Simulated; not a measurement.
# GaSb (F-43m): thermal expansion under pressure, part 2 of 4

How does compression alter the response of GaSb to heat?

DFT RPBE, scalar-relativistic, plane waves, PAW.

So far, pressure (GPa): step 2 (probe on a coarse mesh) 3.92; step 3 (relaxing cell and atoms, k-mesh 10×10×10, smearing width 0.01 eV) -0.0160.

The database entry behind the starting cell differs from later determinations by our own check (about 0.4 % long), so it need not match the best structure at ambient conditions.

**4. A second relaxation**

The relaxation is run once more from where the first one ended, as the script does after a large change of volume or of the gap, with mesh and occupations reviewed.

The input, input.yaml:

```yaml
crystal:
  lattice:
    - [0.0, 3.1424865943, 3.1424865943]
    - [3.1424865943, 0.0, 3.1424865943]
    - [3.1424865943, 3.1424865943, 0.0]
  atoms:
    - { symbol: Ga, position: [0.0, 0.0, 0.0] }
    - { symbol: Sb, position: [0.25, 0.25, 0.25] }
kpoints:
  mp_grid: { grid: [12, 12, 12] }
hamiltonian:
  xc: rpbe
scf:
  occupations: { method: gaussian, width: 0.1 }
output:
  forces: true
  stress: true
  eigenvalues: true
  write_density: true
  write_potential: true
  elf: true
  volumetric_format: npy
relax:
  adjacent_minimum: "off"
  f_tol: 0.005
  max_steps: 80
  cell: { stress_tol: 0.05 }
```

On the command line:

```
$ dft run input.yaml --threads 4 --pin off --max-ram 8192MiB --backend cpu --events-out ev --progress --plain --runs-dir out
```

Numbers of over 12 decimals in the logs are rounded to 6 here.

Log:

```text
[...]
Crystal: 2 atoms, lattice volume = 62.066 Å³
Basis set: ecut = 420 eV, 1243 PW (Γ), exchange–correlation on 60×60×60 points (8 copies of the dense FFT grid, shifted against one another)
Bands: 18, of which v1, the nominal top of the filled ones, is band 14 counted from 1 (13 counted from 0)
Symmetry: 24 space group operations
[...]
k-points: 72 of 1728 (time reversal used)
[...]
SCF iter   1: F=—  HF=-10282.175445 eV  |F-HF|=—  |Δ(HF+E_count)|=         —  Δρ=2.82e-3  dr2=1.87e-3  ethr=1.77e-3  ⟨swp⟩=6.0  Hψ=6500  notcnv=0
[...]
SCF iter   6: F=-10282.173992 eV  HF=-10282.173992 eV  |F-HF|=5.18e-9  |Δ(HF+E_count)|=   7.04e-7  Δρ=9.07e-6  dr2=4.12e-8  ethr=3.57e-10  ⟨swp⟩=7.1  Hψ=8924  notcnv=0
SCF 1 converged in 6 iterations: F = -10282.173992 eV  dr2 = 4.12e-8
[...]
relax step   1: F+E_penalty+E_count = -10282.17399205 eV  Δ(F+E_penalty+E_count) = +0.000e0 eV  max|allowed force component| = 1.712e-16 eV/Å  Δτ_max = 0.0000 Å  P = -0.018 GPa  Ω = 62.066 Å³  (6 SCF iters, dr2 threshold 1.00e-7 eV, accepted)
[...]
SCF iter   1: F=—  HF=-10282.173990 eV  |F-HF|=—  |Δ(HF+E_count)|=         —  Δρ=9.45e-6  dr2=4.23e-8  ethr=3.23e-7  ⟨swp⟩=3.1  Hψ=9875  notcnv=0
eigensolver tolerance schedule: the retry pair's looser diagonalisation over-reported the residual by 2138.87 of it (diagonalisation noise at 0.29 of the residual, at the tolerance the schedule requests for it); recorded, not acted on — ethr = c·dr2/N_el stays at c = 1.0e-1
[...]
SCF iter   2: F=—  HF=-10282.173992 eV  |F-HF|=—  |Δ(HF+E_count)|=   1.61e-6  Δρ=3.54e-6  dr2=5.00e-9  ethr=1.51e-10  ⟨swp⟩=2.7  Hψ=2515  notcnv=0
[...]
SCF iter   5: F=-10282.173992 eV  HF=-10282.173992 eV  |F-HF|=1.82e-11  |Δ(HF+E_count)|=  8.40e-10  Δρ=1.10e-7  dr2=7.35e-12  ethr=1.00e-12  ⟨swp⟩=4.9  Hψ=6693  notcnv=0
SCF 2 converged in 5 iterations: F = -10282.173992 eV  dr2 = 7.35e-12
relax step   2: F+E_penalty+E_count = -10282.17399207 eV  Δ(F+E_penalty+E_count) = -2.750e-8 eV  max|allowed force component| = 1.619e-16 eV/Å  Δτ_max = 0.0000 Å  P = -0.019 GPa  Ω = 62.066 Å³  stress off target by 1.86e-2 GPa  SCF on the basis re-selected at this cell (its energy is not comparable with the rows above)  (5 SCF iters)
[...]
SCF converged after 5 iterations
Free energy (F): -10282.173992 eV
[...]
Internal energy: -10282.173850 eV  (E = F + TS)
E sigma→0 (E₀):  -10282.173921 eV
Entropy (-TS):   -0.000142 eV (-0.071 meV/atom)
Fermi energy:    6.865260 eV
[...]
--- Stress (GPa, compression-positive) ---
       -0.018607       0.000000      -0.000000
        0.000000      -0.018607       0.000000
        0.000000       0.000000      -0.018607
  P = ⅓ Tr σ = -0.0186 GPa (-0.186 kbar)
--- Band table (eV; the first three rows and the last of 72) ---
  k-point 0: bands = [... 10 lower, -4.0978, 6.3909, 6.8127, 6.8127, 6.8127, 9.6336, 9.6336, 9.6336]
  k-point 1: bands = [... 10 lower, -4.0333, 5.3891, 6.7069, 6.7069, 7.4578, 9.7837, 9.7837, 9.8465]
  k-point 2: bands = [... 10 lower, -3.8442, 4.1384, 6.4628, 6.4628, 7.6503, 10.1224, 10.1224, 10.6217]
  k-point 71: bands = [... 10 lower, -1.9340, 0.5046, 3.8520, 4.0626, 10.2425, 11.0901, 11.2086, 11.6663]
--- Relaxed structure (1 steps of the walk, 1 accepted, 1 SCFs on fresh bases) ---
[...]
cell:  # Å, volume = 62.0655 Å³
    - [0.0, 3.1424865943, 3.1424865943]
    - [3.1424865943, 0.0, 3.1424865943]
    - [3.1424865943, 3.1424865943, 0.0]
  atoms:
    - { symbol: Ga, position: [0.0, 0.0, 0.0] }
    - { symbol: Sb, position: [0.250000, 0.250000, 0.250000] }
```

Run time: 5.3 s. Hardware: 4 threads of Arm Neoverse V1, shared host; peak memory 0.45 GiB; 20 s of CPU time.

Little changed from the start: no atom moved by 0.005 Å and no cell edge by 0.1 %.

Numbers from this step:

```yaml
pressure: -0.01861 GPa
```

ELF in the ac plane of a cell with a along [110], b along [-110] and c along [001] of the cube at fractional y = 0.000, with atoms of Ga and Sb within 0.2 Å of it. It is the smooth field of the valence electrons, not physical close to the nuclei.

Ten even steps from '0' (0.00) to '9' (0.66), each cell a mean:
```
0147987897410035987799530
2369865689632348975579843
4599531359954479742247974
4797300037964588510025885
2576300036752367510025763
1366521256621147542246741
0146655566410025665566520
0024677764200013677776310
0001355531000001245542100
0000112110000000012210000
0000000000000000000000000
1100000000011110000000011
3310000000233321000000123
4432000002344442100001344
3443100013443343210012343
1234322234321234422234431
2135665665312024665566420
```
Columns run along a (8.9 Å), rows up along c (6.3 Å), edges of the conventional cell, whose origin can differ from the input's. Atoms in or near the plane, at fractional coordinates: Ga at (0.50, 0.00), Ga at (0.00, 0.00), Sb at (0.75, 0.75), Sb at (0.25, 0.75).

Electrostatic potential energy in the ac plane of a cell with a along [110], b along [-110] and c along [001] of the cube at fractional y = 0.000, with atoms of Ga and Sb within 0.2 Å of it. With pseudopotentials it is smooth inside the atoms' cores, unlike the true potential.

Ten even steps from '0' (-20 eV) to '9' (10 eV), each cell a mean:
```
1137887887311126887788611
1367632367621247753357742
6786200026876677410014776
8885000005888887200002788
9985000005899997200002799
9986200026899998400004899
9998632368999999742247999
9999877889999999987789999
9999999999999999999999999
9999999999999999999999999
9999999999999999999999999
9999999999999999999999999
9999999999999999999999999
8899999999988889999999988
3579999999753468999999864
1158999998411137999999621
1137999997311115899998511
```
Columns run along a (8.9 Å; values clipped at the 3rd and 97th percentile), rows up along c (6.3 Å), edges of the conventional cell, whose origin can differ from the input's. Atoms in or near the plane, at fractional coordinates: Ga at (0.50, 0.00), Ga at (0.00, 0.00), Sb at (0.75, 0.75), Sb at (0.25, 0.75).

Valence density in the ac plane of a cell with a along [110], b along [-110] and c along [001] of the cube at fractional y = 0.000, with atoms of Ga and Sb within 0.2 Å of it. It is the smooth field of the valence electrons, not physical close to the nuclei.

Ten steps, logarithmic in the rise over the least value, from '_' (0 e/Å³) to '@' (35 e/Å³), each cell a mean:
```
%%++::..............::++%%##--................--##
==::......::::::......::==--::......::::......::--
........::==++==::..............::--++++--::......
____....--##%%**--....________..::++%%##++::..____
______..--##%%##--..__________..::++%%%%++::..____
______..::==++==::..____________..--++++--..______
________..::::::..______________....::::....______
____________..______________________....__________
__________________________________________________
__________________________________________________
__________________________________________________
__________________________________________________
__________________________________________________
__________________________________________________
::..__________________..::....________________....
**--..______________..==**++::..____________..::++
@@**::..__________..::**@@%%==..____________..==%%
```
Columns run along a (8.9 Å), rows up along c (6.3 Å), edges of the conventional cell, whose origin can differ from the input's. Atoms in or near the plane, at fractional coordinates: Ga at (0.50, 0.00), Ga at (0.00, 0.00), Sb at (0.75, 0.75), Sb at (0.25, 0.75).

**5. Tight relaxation**

The thresholds are tightened for a last relaxation ahead of the phonons, and where mesh or smearing change with them the cell follows.

input.yaml, the sections that differ from step 4:

```yaml
scf:
  occupations: { method: methfessel_paxton, width: 0.2 }
output:
  forces: true
  stress: true
  eigenvalues: true
relax:
  adjacent_minimum: "off"
  f_tol: 0.001
  max_steps: 60
  cell: { stress_tol: 0.01 }
# crystal, kpoints, hamiltonian: as in step 4
```

Log:

```text
[...]
Crystal: 2 atoms, lattice volume = 62.066 Å³
Basis set: ecut = 420 eV, 1243 PW (Γ), exchange–correlation on 60×60×60 points (8 copies of the dense FFT grid, shifted against one another)
Bands: 18, of which v1, the nominal top of the filled ones, is band 14 counted from 1 (13 counted from 0)
Symmetry: 24 space group operations
[...]
k-points: 72 of 1728 (time reversal used)
[...]
k-point 71: bands = [... 10 lower, -1.9272, 0.5103, 3.8575, 4.0681, 10.2535, 11.1001, 11.2173, 11.6747]
--- Relaxed structure (2 steps of the walk, 2 accepted, 1 SCFs on fresh bases) ---
[...]
cell:  # Å, volume = 62.0221 Å³
    - [0, 3.141754, 3.141754]
    - [3.141754, 0, 3.141754]
    - [3.141754, 3.141754, 0]
  atoms:
    - { symbol: Ga, position: [0, 0, 0] }
    - { symbol: Sb, position: [0.25, 0.25, 0.25] }
[key lines of the parts left out:]
SCF converged after 7 iterations
Free energy (F): -10282.173719 eV
Fermi energy:    6.866581 eV
P = ⅓ Tr σ = 0.0069 GPa (0.069 kbar)
```

The job ended after 7.1 s (4 threads; peak memory 0.45 GiB; 27 s of CPU time).

Little changed from the start: no atom moved by 0.005 Å and no cell edge by 0.1 %.

Numbers from this step:

```
pressure        : 0.006936 GPa
volume per atom : 31.01 Å³
```

The residual pressure is 0.0069 GPa, small enough for phonons.

**6. A faulty attempt**

This input was changed on purpose, to see how the program answers.

The input, input.yaml:

```yaml
crystal:
  lattice:
    - [0.0, 3.1417543259, 3.1417543259]
    - [3.1417543259, 0.0, 3.1417543259]
    - [3.1417543259, 3.1417543259, 0.0]
  atoms:
    - { symbol: Ga, position: [0.0, 0.0, 0.0] }
    - { symbol: Sb, position: [0.25, 0.25, 0.25] }
kpoints:
  mp_grid: { grid: [12, 12, 12] }
hamiltonian:
  xc: rpbe
scf:
  occupations: { method: methfessel_paxton, width: 0.2 }
  max_iter: 80
output:
  eigenvalues: true
phonons:
  supercell: [2, 2, 2]
  qmesh: [4, 4, 4]
  thermal_expansion: {}
```

Log:

```text
Error: invalid value for `phonons.qmesh`: set beside supercell — each asks for the run's force constants: supercell solves them in one diagonal repeat, and qmesh at the wavevectors of a mesh, each in its own smallest supercell; remove one of the two (the mesh that the density of states and the thermodynamic sums are integrated on is interpolated_qmesh)
```

Elapsed: 0.02 s, on 4 threads; peak memory 0.031 GiB.

The program refused the input before any cycle.

The program's message: “Error: invalid value for `phonons.qmesh`: set beside supercell — each asks for the run's force constants: supercell solves them in one diagonal repeat, and qmesh at the wavevectors of a mesh, each in …”

The fault put into the input: a supercell and a q mesh together.

**7. Relaxation under pressure, pressure 5 GPa**

The study at pressure needs a start near its own equilibrium, so the cell is first relaxed to that pressure.

input.yaml, the sections that differ from step 6:

```yaml
scf:
  occupations: { method: methfessel_paxton, width: 0.2 }
output:
  forces: true
  stress: true
  eigenvalues: true
relax:
  adjacent_minimum: "off"
  f_tol: 0.001
  max_steps: 60
  cell: { stress_tol: 0.05, p_target: 5.0 }
# crystal, kpoints, hamiltonian: as in step 6
# phonons: removed
```

Log:

```text
[...]
Crystal: 2 atoms, lattice volume = 62.022 Å³
Basis set: ecut = 420 eV, 1243 PW (Γ), exchange–correlation on 60×60×60 points (8 copies of the dense FFT grid, shifted against one another)
Bands: 18, of which v1, the nominal top of the filled ones, is band 14 counted from 1 (13 counted from 0)
Symmetry: 24 space group operations
[...]
k-points: 72 of 1728 (time reversal used)
[...]
k-point 71: bands = [... 10 lower, -0.9550, 1.3419, 4.6493, 4.8744, 11.8448, 12.4768, 12.5605, 12.8888]
--- Relaxed structure (4 steps of the walk, 4 accepted, 1 SCFs on fresh bases) ---
[...]
cell:  # Å, volume = 56.2420 Å³
    - [0, 3.040957, 3.040957]
    - [3.040957, 0, 3.040957]
    - [3.040957, 3.040957, 0]
  atoms:
    - { symbol: Ga, position: [0, 0, 0] }
    - { symbol: Sb, position: [0.25, 0.25, 0.25] }
[key lines of the parts left out:]
SCF converged after 6 iterations
Free energy (F): -10282.091830 eV
Fermi energy:    8.114278 eV
P = ⅓ Tr σ = 4.9732 GPa (49.732 kbar)
```

Wall time 11 s (4 threads); peak memory 0.46 GiB; 42 s of CPU time.

The steps of the relaxation:

```tsv
step	energy less that of the first step (eV)	largest force component (eV/Å)	pressure (GPa)	volume (Å³)
1	0.0000	0.0000	0.01	62.02
2	0.1995	0.0000	8.65	53.39
3	0.0665	0.0000	4.45	56.72
4	0.0804	0.0000	4.97	56.24
5*	0.0819	0.0000	4.97	56.24
```

Relaxation steps marked * repeat the geometry before them on a plane-wave basis chosen anew for their cell, so energy and pressure can jump there.

Forces are held to the 24 operations that the run works with; a distortion that breaks them can't arise in this run.

```tsv
conventional cell, symmetrised	before	after	change
a (Å)	6.284	6.082	-3.2 %
b (Å)	6.284	6.082	-3.2 %
c (Å)	6.284	6.082	-3.2 %
volume (Å³/atom)	31.01	28.12	-9.3 %
```

Final coordinates:

```xyz
2
Lattice="0.0000 3.0410 3.0410 3.0410 0.0000 3.0410 3.0410 3.0410 0.0000" Properties=species:S:1:pos:R:3 pbc="T T T"
Ga    0.0000    0.0000    0.0000
Sb    1.5205    1.5205    1.5205
```

This step gave:

| Quantity | Value |
| --- | --- |
| pressure | 4.973 GPa |
| volume per atom | 28.12 Å³ |
| gap on the k-mesh | 0.2603 eV |

For the pressure, step 5 gave 0.00694 GPa; this run, with relaxing cell and atoms and pressure 5 GPa, gives 4.97 GPa.

**8. The quasi-harmonic study, pressure 5 GPa**

The study relaxes the crystal at several strains, solves the phonons on some of them and minimises the free energy at each temperature (static energy, vibrations, the electrons in a metal, and PV under a set pressure); the q-mesh sets how far the force constants reach.

The input, input.yaml:

```yaml
crystal:
  lattice:
    - [0.0, 3.0409566863, 3.0409566863]
    - [3.0409566863, 0.0, 3.0409566863]
    - [3.0409566863, 3.0409566863, 0.0]
  atoms:
    - { symbol: Ga, position: [0.0, 0.0, 0.0] }
    - { symbol: Sb, position: [0.25, 0.25, 0.25] }
kpoints:
  mp_grid: { grid: [12, 12, 12] }
hamiltonian:
  xc: rpbe
scf:
  occupations: { method: fixed }
output:
  eigenvalues: true
phonons:
  method: dfpt
  qmesh: [4, 4, 4]
  temperatures: { t_max: 800.0, t_step: 50 }
  thermal_expansion: { pressure: 5.0 }
```

Log:

```text
Warning: phonons: the dynamical matrix that this run interpolates holds no multipole term above the dipole-dipole one, and a site of this crystal is no centre of inversion, so its interpolated transverse optical and acoustic branches and sound speeds can stay off near Gamma, and the density of states and the thermodynamics with them. What a run solves at a wave vector of phonons.qpoints, Gamma apart, where the deck admits one, is free of this, and under fd what a larger phonons.supercell samples
The last accepted step is kept in <dir> (removed where the run ends without a failure and the disk answers)
Engine: dft, aarch64-unknown-linux-gnu
Pseudopotentials: kind: paw
Pseudopotential: Ga, paw, valence charge 13, recommended cutoff 420 eV (normal), Ga.paw
Pseudopotential: Sb, paw, valence charge 15, recommended cutoff 420 eV (normal), Sb.paw
Functional definition: RPBE
  parameter kappa = 0.804
  parameter beta = 0.066725
  exchange = rpbe_x(kappa = kappa, mu = beta*pi^2/3)
  correlation = pbe_c(beta = beta)
Crystal: 2 atoms, lattice volume = 56.242 Å³
Basis set: ecut = 487.2 eV, 1363 PW (Γ), exchange–correlation on 64×64×64 points (8 copies of the dense FFT grid, shifted against one another)
Bands: 18, of which v1, the nominal top of the filled ones, is band 14 counted from 1 (13 counted from 0)
Symmetry: 24 space group operations
Space group: F-43m (ITA 216), of the structure as read, at distance tolerance 3.8e-5 Å
k-points: 72 of 1728 (time reversal used)
Non-local potential: Ga, projectors of the file, l = 0: 2, l = 1: 2, l = 2: 3, l = 3: 1
Non-local potential: Sb, projectors of the file, l = 0: 2, l = 1: 2, l = 2: 2, l = 3: 2
PAW form: soft (Blöchl's): semilocal exchange-correlation on the pseudo side does not see the compensation charge
PAW frozen core: Ga, regenerated for the run's functional, and the local potential with it (the file was generated under x = pbe(κ = 0.804, μ = 0.219515), c = pbe(β = 0.066725))
PAW frozen core: Sb, regenerated for the run's functional, and the local potential with it (the file was generated under x = pbe(κ = 0.804, μ = 0.219515), c = pbe(β = 0.066725))
PAW one-centre angular grid: Ga, 590 points (default); XC on 64 Gauss nodes
PAW one-centre angular grid: Sb, 590 points (default); XC on 64 Gauss nodes
Initial density: superposition of atomic densities (neutral atoms: chi_scale 0, normalization atom), corrected by the library's trained network
Initial wavefunctions: pseudopotential atomic-orbital guess
Functional: x = rpbe, c = pbe(β = 0.066725)
SCF iter   1: F=—  HF=-10282.096511 eV  |F-HF|=—  |Δ(HF+E_count)|=         —  Δρ=3.10e-3  dr2=2.12e-3  ethr=1.77e-3  ⟨swp⟩=5.0  Hψ=5635  notcnv=0  defer=123
[...]
SCF iter   9: F=-10282.094904 eV  HF=-10282.094904 eV  |F-HF|=3.64e-12  |Δ(HF+E_count)|=  1.16e-10  Δρ=4.57e-8  dr2=1.25e-12  ethr=1.00e-12  ⟨swp⟩=6.9  Hψ=8509  notcnv=0
SCF 1 converged in 9 iterations: F = -10282.094904 eV  dr2 = 1.25e-12
[...]
relax step   1: F+E_penalty+E_count = -10282.09490399 eV  Δ(F+E_penalty+E_count) = +0.000e0 eV  max|allowed force component| = 1.480e-16 eV/Å  Δτ_max = 0.0000 Å  (9 SCF iters, accepted)
SCF converged after 9 iterations
Free energy (F): -10282.094904 eV
Harris-Foulkes:  -10282.094904 eV  (|F-HF|=3.64e-12)
Internal energy: -10282.094904 eV  (E = F + TS)
E sigma→0 (E₀):  -10282.094904 eV
Fermi energy:    8.050769 eV
--- Per-component energies (eV) ---
  E_band       = -252.338107
  E_kinetic    = 323.074675
  E_local      = -3889.749728  (includes V_loc(G=0)·N_el)
  E_nonlocal   = 786.954438
  E_hartree    = 1793.713474
  E_xc         = -207.764432
  E_vxc        = -153.873977  (∫ρ·V_xc dr)
  E_paw        = -6579.472729  (= ΣΔE_a)
  E_vpaw       = -906.170442  (= ΣTr[D̂ρ^β])
  E_aug_tail   = -0.000070  (compensation charges beyond the density's cutoff)
  E_ewald      = -2508.716641
  E_core_change = -0.133891  (= ΣΔE_core)
  E_smearing   = -0.000000  (= −TS)
  E_closure    = 0.000000  (closes the sum)
  Σ components = -10282.094904   (vs F -10282.094904, Δ=0.00e0)
--- Forces (eV/Å), atoms counted from 1 ---
  atom   1  Ga     0.00000000    -0.00000000     0.00000000
  atom   2  Sb    -0.00000000    -0.00000000    -0.00000000
  max |Σ_I F_I| component: 3.70e-17 eV/Å
--- Stress (GPa, compression-positive) ---
        4.973206      -0.000000      -0.000000
       -0.000000       4.973206       0.000000
       -0.000000       0.000000       4.973206
  P = ⅓ Tr σ = 4.9732 GPa (49.732 kbar)
--- Band table (eV; the first three rows and the last of 72) ---
  k-point 0: bands = [... 10 lower, -3.5187, 8.0508, 8.0508, 8.0508, 8.3121, 10.8486, 10.8486, 10.8486]
  k-point 1: bands = [... 10 lower, -3.4456, 6.8107, 7.9242, 7.9242, 9.0894, 11.0222, 11.0222, 11.1432]
  k-point 2: bands = [... 10 lower, -3.2306, 5.3822, 7.6386, 7.6386, 9.1879, 11.4029, 11.4029, 12.1299]
  k-point 71: bands = [... 10 lower, -0.9547, 1.3422, 4.6491, 4.8742, 11.8448, 12.4762, 12.5603, 12.8885]
── thermal expansion: 3 new cells, 3 in all ──
thermal expansion: relaxation of cell 2
thermal expansion: relaxation of cell 3
── thermal expansion: 2 new cells, 5 in all ──
thermal expansion: relaxation of cell 4
thermal expansion: lower-state search of cell 4
thermal expansion: electrons of cell 4
thermal expansion: phonons of cell 4
thermal expansion: relaxation of cell 5
thermal expansion: electrons of cell 1
thermal expansion: electrons of cell 2
thermal expansion: electrons of cell 3
thermal expansion: electrons of cell 5
thermal expansion: phonons of cell 5
── thermal expansion: 5 new cells, 10 in all ──
thermal expansion: relaxation of cell 6
thermal expansion: relaxation of cell 7
thermal expansion: relaxation of cell 8
thermal expansion: relaxation of cell 9
thermal expansion: relaxation of cell 10
thermal expansion: electrons of cell 6
thermal expansion: electrons of cell 7
thermal expansion: electrons of cell 8
thermal expansion: electrons of cell 9
thermal expansion: electrons of cell 10
thermal expansion: phonons of cell 6
thermal expansion: phonons of cell 7
```

Elapsed: 47 min, on 4 threads; peak memory 4.7 GiB.

The run was cut off at its time limit.

The program's message: “Warning: rende”

(Part 2 of 4 ends here.)

[Logs are printed without paths, hosts, clocks, repeated set-up lines and the standing remarks that a program may print on its own settings, such as how far it seeks lower states.]

[Hosts, paths, dates, database ids (printed as entryN), source tags and the programs' standing remarks are cut or masked in the printed files.]

[A step with changed settings may run another functional than the one named; its input shows which.]

[Pressures of single members of a volume series are the stress at the run's cutoff; with an incomplete basis they can lie off −dE/dV of the same runs, and they are not shown converged.]
